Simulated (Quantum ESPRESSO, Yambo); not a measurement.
CdWO4 (P2/c), treated twice.

Symmetry: P2/c, No. 13, monoclinic system. The conventional cell has a = 5.040 Å, b = 5.870 Å, c = 5.084 Å, α = 90.00°, β = 91.48°, γ = 90.00°. Cd has 6 O at 2.20 to 2.43 Å nearest. Nearest to W lie 6 O at 1.78 to 2.15 Å. Nearest to O lie 2 W at 1.92 to 2.15 Å and 1 Cd at 2.20 Å. O has 1 W at 1.78 Å and 2 Cd at 2.28 to 2.43 Å nearest. Farther neighbours and most contacts between anions are not listed.

```xyz
12
Lattice="5.0400 0.0000 0.0000 0.0000 5.8701 0.0000 -0.1310 0.0000 5.0824" Properties=species:S:1:pos:R:3 pbc="T T T"
Cd    2.4873    4.0932    1.2706
Cd    2.4218    1.7769    3.8118
W    -0.0327    1.0481    1.2706
W    -0.0982    4.8220    3.8118
O     0.8926    0.5606    4.8303
O     3.9510    0.5606    2.7933
O     4.0164    5.3095    0.2521
O     0.9581    5.3095    2.2891
O     1.1694    2.1737    1.9511
O     3.8051    2.1737    0.5901
O     3.7396    3.6964    3.1313
O     1.1039    3.6964    4.4923
```

The cell and positions come from the Crystallography Open Database and are kept as given unless a step says otherwise. Spin-orbit coupling is left out unless a run names it.

The first (Yambo, G0W0 on LDA, norm-conserving files, 4×2×2 mesh, 176 bands, screening to 81.6 eV, Godby-Needs plasmon pole) moved the gap on the mesh from 3.00 eV to 4.88 eV.

Question: What gap does the second give (Yambo, one-shot COHSEX on LDA, norm-conserving files, 4×2×2 mesh, 176 bands, screening to 81.6 eV, static)?

5.19 eV, that is +0.32 eV from the first. The static limit lacks the factor Z and usually overshoots.

In the one-shot COHSEX run levels were corrected at 2 k points alone, so a gap called «on the mesh» is the least over those, and an edge elsewhere would be missed.

The 4×2×2 mesh is coarse for this cell, which bears on the long-range parts of exchange and screening.

Wall times in the study that this comes from, which may hold more runs than are used here (LDA, CdWO4, 12 atoms, cutoff 94 Ry), on shared hosts:

| program | run | k-mesh | bands | hardware | wall time |
| --- | --- | --- | --- | --- | --- |
| Quantum ESPRESSO's pw.x | SCF | 4×4×4 | – | 8 MPI ranks of Arm Neoverse V2 | 2.4 min |
| Quantum ESPRESSO's pw.x | states at fixed density | 4×2×2 | 349 | 8 MPI ranks of Arm Neoverse V2 | 2.8 min |

Each time is that of one step. Some steps read the files of earlier runs, which need not all be listed here.

[Paths, hosts, dates, memory and timing lines, banners, echoed tables and standing remarks are left out of the program output.]

[Logs are printed without paths, hosts, clocks, repeated set-up lines and the standing remarks that a program may print on its own settings, such as how far it seeks lower states.]

[Runs of the session that timed out or met a known fault of the program may be left out.]

[Hosts, paths, dates, database ids (printed as entryN), source tags and the programs' standing remarks are cut or masked in the printed files.]

[This study's Quantum ESPRESSO runs used version 7.5.]
